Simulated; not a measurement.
## Cost against accuracy in the optics of TiSeS (model structure)

Aim: to see which settings the spectrum of TiSeS (model structure) depends on, and what each costs. The cell was made here by substitution or stacking, whether or not such a phase is known.

Main program and level: unnamed code; DFT, PBE, plane-wave PAW, default files, scalar-relativistic, independent-particle optical response without local fields.

**1. The starting structure**

The cell holds 3 atoms: 1 Se, 1 Ti and 1 S. Its edges and angles: a = 3.955 Å, b = 3.955 Å, c = 30.186 Å, α = 90.0°, β = 90.0°, γ = 120.0°. All Sn replaced by Ti in a single layer of SnSeS. Vacuum lies along c. The height across the vacuum is the one that the program set for its solve, not the one typed.

**2. Relaxation**

The structure was built or cut out here, so it is relaxed before any spectrum is computed.

This step: DFT, PBE, plane-wave PAW, default files, scalar-relativistic, relaxation.

Input file input.yaml:

```yaml
crystal:
  lattice:
    - [3.955444, 0.0, 0.0]
    - [-1.97772201, 3.42551499, 0.0]
    - [0.0, 0.0, 19.0352208]
  atoms:
    - { symbol: Se, position: [0.0, 0.0, 0.58386608] }
    - { symbol: Ti, position: [0.33333333, 0.66666667, 0.49596663] }
    - { symbol: S, position: [0.66666667, 0.33333333, 0.41613392] }
  periodic: [true, true, false]
kpoints:
  mp_grid: { grid: [8, 8, 1] }
scf:
  occupations: { method: fermi_dirac, width: 0.05 }
hamiltonian:
  xc: pbe
  pseudopotentials: { kind: paw }
output:
  forces: true
  stress: true
relax:
  f_tol: 0.02
  max_steps: 50
  cell: {}
```

Started as:

```sh
$ dft run input.yaml --threads 4 --pin off --max-ram 8192MiB --backend cpu --events-out ev --progress --plain --runs-dir out
```

Numbers of over 12 decimals in the logs are rounded to 6 here.

The program printed:

```text
[...]
F+E_penalty+E_count = -8874.46868233 eV   max|allowed force component| = 1.720e-3 eV/Å   (the final SCF, on the basis selected at the relaxed cell)
  cell:  # Å, volume = 315.1682 Å³
    - [3.472208, 5.06815436329435e-9, 0]
    - [-1.736104, 3.007020, 0]
    - [0, 0, 30.185637]
  atoms:
    - { symbol: Se, position: [-1.3171711532813482e-18, -1.7992892574066443e-18, 0.365232] }
    - { symbol: Ti, position: [0.333333, 0.666667, 0.311268] }
    - { symbol: S, position: [0.666667, 0.333333, 0.266864] }
[key lines of the parts left out:]
SCF converged after 8 iterations
Free energy (F): -8874.468682 eV
Fermi energy:    -5.447970 eV
P = ½ c Tr σ = -0.0137 N/m
```

The job ended after 28 s (4 threads of Intel Xeon Platinum 8488C (Sapphire Rapids), shared host; peak memory 0.76 GiB; 77 s of CPU time).

With the open boundary the program solves in a cell lengthened to 30.2 Å along the normal; volumes below are of that cell.

The steps of the relaxation:

| step | energy less that of the first step (eV) | largest force component (eV/Å) | volume (Å³) |
| --- | --- | --- | --- |
| 1 | 0.0000 | 2.2953 | 409.00 |
| 2 | -0.7672 | 1.0759 | 397.92 |
| 3 | -1.2744 | 0.7962 | 359.63 |
| 4 | -1.4728 | 0.7635 | 331.36 |
| 5 | -1.5281 | 0.3478 | 308.94 |
| 6 | -1.5410 | 0.0485 | 316.42 |
| 7 | -1.5414 | 0.0014 | 315.17 |
| 8* | -1.5401 | 0.0017 | 315.17 |

Relaxation steps marked * repeat the geometry before them on a plane-wave basis chosen anew for their cell, so energy and pressure can jump there.

The run keeps the 6 symmetry operations that it works with, so distortions that break them were not tested.

| cell as run | before | after | change |
| --- | --- | --- | --- |
| a (Å) | 3.955 | 3.472 | -12.2 % |
| b (Å) | 3.955 | 3.472 | -12.2 % |

The atoms that moved most (Å, along periodic axes as changes of fractional coordinates times the final cell, across vacuum about the mean position):

| atom | dx | dy | dz | length |
| --- | --- | --- | --- | --- |
| S3 | 0.000 | 0.000 | 0.134 | 0.134 |
| Se1 | 0.000 | 0.000 | -0.089 | 0.089 |
| Ti2 | 0.000 | 0.000 | -0.045 | 0.045 |

Final coordinates:

```xyz
3
Lattice="3.4722 0.0000 0.0000 -1.7361 3.0070 0.0000 0.0000 0.0000 30.1856" Properties=species:S:1:pos:R:3
Se    0.0000    0.0000   11.0248
Ti    0.0000    2.0047    9.3958
S     1.7361    1.0023    8.0555
```

The relaxation ends with a largest force component of 0.0017 eV/Å.

**3. Spectrum**

With the density converged, the vertical transitions are summed over the zone.

This step: DFT, PBE, plane-wave PAW, default files, scalar-relativistic, independent-particle optical response without local fields.

Input file input.yaml:

```yaml
crystal:
  lattice:
    - [3.472207696, 5.1e-09, 0.0]
    - [-1.7361038524, 3.0070200694, 0.0]
    - [0.0, 0.0, 30.1856374017]
  atoms:
    - { symbol: Se, position: [0.0, 0.0, 0.3652322168] }
    - { symbol: Ti, position: [0.3333333333, 0.6666666667, 0.3112680934] }
    - { symbol: S, position: [0.6666666667, 0.3333333333, 0.2668640698] }
  periodic: [true, true, false]
kpoints:
  mp_grid: { grid: [12, 12, 1] }
scf:
  occupations: { method: fermi_dirac, width: 0.05 }
hamiltonian:
  xc: pbe
  pseudopotentials: { kind: paw }
output:
  optics:
    e_range: [0, 12]
    de: 0.05
    sigma: 0.05
    drude_damping: 0.03
    nscf_kmesh: { grid: [21, 21, 1] }
    bands: { spectra_wanted_up_to: 12 }
```

The program printed:

```text
[...]
Crystal: 3 atoms, lattice volume = 315.168 Å³
Basis set: ecut = 420 eV, 6155 PW (Γ)
Bands: 21, of which v1, the nominal top of the filled ones, is band 17 counted from 1 (16 counted from 0)
[...]
k-points: 19 of 144 (time reversal used)
[...]
SCF 1 converged in 12 iterations: F = -8874.468008 eV  dr2 = 1.46e-12
[...]
SCF converged after 12 iterations
Free energy (F): -8874.468008 eV
[...]
Fermi energy:    -5.464891 eV
[...]
(head of the table of spectra)
# intraband_term = drude
# n_periodic_directions = 2
# eps1_interband_at_0(xx yy zz xy xz yz) = 16.851854 16.851854 2.561340 0.000000 0.000000 -0.000000
# eps1_interband_at_0_completed(xx yy zz) = 16.861455 16.861455 2.570831
# k_sum = mesh_cells
# eps2_relative_error = 0.0021
# drude_weight_relative_error = 0.0070
# eps1_interband_at_0_relative_error = 0.0048
# f_sum_interband_n_eff(xx yy zz) = 17.742669 17.742669 18.003057
# f_sum_interband_n_eff_momentum_only(xx yy zz) = 17.453240 17.453240 17.737251
# fermi_ev = -5.437300
# fermi_mp_grid = 21 21 1
# fermi_mp_shift = 0 0 0
# occupation_method = fermi_dirac
# smearing_width_ev = 5e-2
# drude_damping_ev = 3e-2
# drude_plasma_energy_squared_ev2(xx yy zz xy xz yz) = 1.071876 1.071876 0.000000 0.000000 0.000000 0.000000
# drude_plasma_energy_ev(xx yy zz) = 1.035314 1.035314 0.000000
# f_sum_intraband_n_eff(xx yy zz) = 0.245003 0.245003 0.000000
# f_sum_n_eff(xx yy zz) = 17.987672 17.987672 18.003057 of n_electrons = 34.000000
```

Wall time 74 s (4 threads); peak memory 2 GiB; 4.7 min of CPU time.

Numbers from this step:

```
strongest absorbance peak                           : 1.260 eV
peak absorbance                                     : 22.25 %
bands summed                                        : 62
spectra valid up to                                 : 18.41 eV
program's estimate of the k-sum error in Im epsilon : 0.21 %
electrons in the f-sum                              : 17.99
```

The absorbance of the free sheet, E ∥ x or y has structure finer than the step of the table below, so its rows give means over 0.25 eV, whole bins alone (the curve runs from 0.3 to 12 eV). Peaks (eV: height): 1.250: 22.1, 3.350: 10.6, 3.850: 17.9, 4.350: 14.8, 5.500: 13.1, 7.600: 8.77, 10.100: 17.0.

Absorbance of the free sheet, E ∥ x or y against photon energy; means over each step:

| photon energy (eV) | absorbance of the free sheet, E ∥ x or y (%) |
| --- | --- |
| 0.50 | 1.34 |
| 0.75 | 4.24 |
| 1.00 | 6.02 |
| 1.25 | 16.3 |
| 1.50 | 8.33 |
| 1.75 | 4.44 |
| 2.00 | 3.50 |
| 2.25 | 4.08 |
| 2.50 | 6.41 |
| 2.75 | 6.11 |
| 3.00 | 5.82 |
| 3.25 | 7.57 |
| 3.50 | 8.03 |
| 3.75 | 13.1 |
| 4.00 | 13.5 |
| 4.25 | 13.1 |
| 4.50 | 12.9 |
| 4.75 | 12.6 |
| 5.00 | 9.36 |
| 5.25 | 6.53 |
| 5.50 | 9.96 |
| 5.75 | 6.59 |
| 6.00 | 5.47 |
| 6.25 | 4.39 |
| 6.50 | 4.39 |
| 6.75 | 2.71 |
| 7.00 | 3.29 |
| 7.25 | 4.35 |
| 7.50 | 6.72 |
| 7.75 | 7.44 |
| 8.00 | 5.90 |
| 8.25 | 6.16 |
| 8.50 | 7.44 |
| 8.75 | 11.2 |
| 9.00 | 10.7 |
| 9.25 | 11.3 |
| 9.50 | 11.4 |
| 9.75 | 11.2 |
| 10.00 | 14.0 |
| 10.25 | 13.9 |
| 10.50 | 13.2 |
| 10.75 | 11.5 |
| 11.00 | 10.9 |
| 11.25 | 9.65 |
| 11.50 | 10.1 |
| 11.75 | 8.85 |

**4. Spin-orbit coupling**

Does spin-orbit coupling matter here? It needs spinor wave functions, so it costs several times more.

This step: DFT, PBE, plane-wave PAW, default files, with spin-orbit coupling, independent-particle optical response without local fields.

Edit input.yaml of step 3 so:

```diff
@@ -16,3 +16,6 @@
   xc: pbe
-  pseudopotentials: { kind: paw }
+  pseudopotentials: { kind: paw_fr }
+magnetization:
+  noncollinear: true
+  spin_orbit: true
 output:
```

The program printed:

```text
[...]
Crystal: 3 atoms, lattice volume = 315.168 Å³
Basis set: ecut = 420 eV, 6155 PW (Γ)
Bands: 42, of which v1, the nominal top of the filled ones, is band 34 counted from 1 (33 counted from 0)
[...]
k-points: 19 of 144 (time reversal used)
[...]
SCF 1 converged in 14 iterations: F = -8874.710698 eV  dr2 = 9.99e-13
[...]
SCF converged after 14 iterations
Magnetization: |M| = 0.0000 μB,  M = (+0.0000, +0.0000, +0.0000) μB
[...]
Free energy (F): -8874.710698 eV
[...]
Fermi energy:    -5.459591 eV
[...]
(head of the table of spectra)
# intraband_term = drude
# n_periodic_directions = 2
[...]
# eps1_interband_at_0_completed(xx yy zz) = 11.102174 11.102174 2.569830
# k_sum = mesh_cells
# eps2_relative_error = 0.0019
# drude_weight_relative_error = 0.0080
# eps1_interband_at_0_relative_error = 0.0037
# f_sum_interband_n_eff(xx yy zz) = 17.720838 17.720838 17.967450
# f_sum_interband_n_eff_momentum_only(xx yy zz) = 17.434556 17.434556 17.700762
# fermi_ev = -5.433999
# fermi_mp_grid = 21 21 1
# fermi_mp_shift = 0 0 0
# occupation_method = fermi_dirac
# smearing_width_ev = 5e-2
# drude_damping_ev = 3e-2
[...]
# drude_plasma_energy_ev(xx yy zz) = 1.010626 1.010626 0.000000
# f_sum_intraband_n_eff(xx yy zz) = 0.233458 0.233458 0.000000
# f_sum_n_eff(xx yy zz) = 17.954296 17.954296 17.967450 of n_electrons = 34.000000
```

Run time: 9.8 min. Hardware: 4 threads; peak memory 4 GiB.

This step gave:

```
strongest absorbance peak                           : 1.246 eV
peak absorbance                                     : 21.87 %
bands summed                                        : 122
spectra valid up to                                 : 18.11 eV
program's estimate of the k-sum error in Im epsilon : 0.19 %
electrons in the f-sum                              : 17.95
```

The absorbance of the free sheet has structure finer than the step of the table below, so its rows give means over 0.25 eV, whole bins alone (the curve runs from 0.3 to 12 eV). Peaks (eV: height): base run 1.250: 22.1, 3.350: 10.6, 3.850: 17.9, 4.350: 14.8, 5.500: 13.1, 7.600: 8.77, 10.100: 17.0; spin-orbit coupling 1.250: 21.9, 3.350: 10.4, 3.850: 15.7, 5.500: 11.6, 7.600: 8.69, 10.100: 16.5.

The runs together. The absorbance of the free sheet by photon energy; means over each step:

| photon energy (eV) | base run (%) | spin-orbit coupling (%) |
| --- | --- | --- |
| 0.50 | 1.34 | 1.38 |
| 0.75 | 4.24 | 4.24 |
| 1.00 | 6.02 | 6.25 |
| 1.25 | 16.3 | 16.3 |
| 1.50 | 8.33 | 7.78 |
| 1.75 | 4.44 | 4.67 |
| 2.00 | 3.50 | 3.84 |
| 2.25 | 4.08 | 4.11 |
| 2.50 | 6.41 | 6.38 |
| 2.75 | 6.11 | 6.05 |
| 3.00 | 5.82 | 5.83 |
| 3.25 | 7.57 | 7.68 |
| 3.50 | 8.03 | 8.33 |
| 3.75 | 13.1 | 12.8 |
| 4.00 | 13.5 | 13.5 |
| 4.25 | 13.1 | 12.8 |
| 4.50 | 12.9 | 13.2 |
| 4.75 | 12.6 | 12.6 |
| 5.00 | 9.36 | 9.13 |
| 5.25 | 6.53 | 6.83 |
| 5.50 | 9.96 | 9.71 |
| 5.75 | 6.59 | 6.92 |
| 6.00 | 5.47 | 5.46 |
| 6.25 | 4.39 | 4.38 |
| 6.50 | 4.39 | 4.38 |
| 6.75 | 2.71 | 2.75 |
| 7.00 | 3.29 | 3.39 |
| 7.25 | 4.35 | 4.37 |
| 7.50 | 6.72 | 6.62 |
| 7.75 | 7.44 | 7.49 |
| 8.00 | 5.90 | 5.86 |
| 8.25 | 6.16 | 6.22 |
| 8.50 | 7.44 | 7.47 |
| 8.75 | 11.2 | 11.2 |
| 9.00 | 10.7 | 10.6 |
| 9.25 | 11.3 | 11.4 |
| 9.50 | 11.4 | 11.2 |
| 9.75 | 11.2 | 11.2 |
| 10.00 | 14.0 | 14.0 |
| 10.25 | 13.9 | 14.0 |
| 10.50 | 13.2 | 13.2 |
| 10.75 | 11.5 | 11.4 |
| 11.00 | 10.9 | 11.0 |
| 11.25 | 9.65 | 9.49 |
| 11.50 | 10.1 | 10.1 |
| 11.75 | 8.85 | 8.94 |

The strongest peak goes from 1.26 to 1.25 eV, at 7.9 times the base run's time.

**5. Summary of results**

| Property | Result |
| --- | --- |
| strongest absorbance peak | 1.26 eV |
| peak absorbance | 22.3 % |

**Reading.** In the base run the highest peak of the absorbance, the carriers’ rise at the lowest energies apart, is 22.3 % of normally incident light, at 1.26 eV (E ∥ x, up to 12 eV). The carriers' damping of 0.03 eV is typed, not computed; it shapes the response at the lowest energies. The run has no spin polarisation; magnetic order or correlation, untested here, could change the spectrum. In the base run the cell is 30.2 Å high, and the in-plane polarisability is (ε − 1) times that height over 4π; a run in another cell uses its own height. The Fermi-Dirac width of 0.05 eV acts as an electron temperature of 580 K in the carriers' term.

[Logs are printed without paths, hosts, clocks, repeated set-up lines and the standing remarks that a program may print on its own settings, such as how far it seeks lower states.]

[Hosts, paths, dates, database ids (printed as entryN), source tags and the programs' standing remarks are cut or masked in the printed files.]
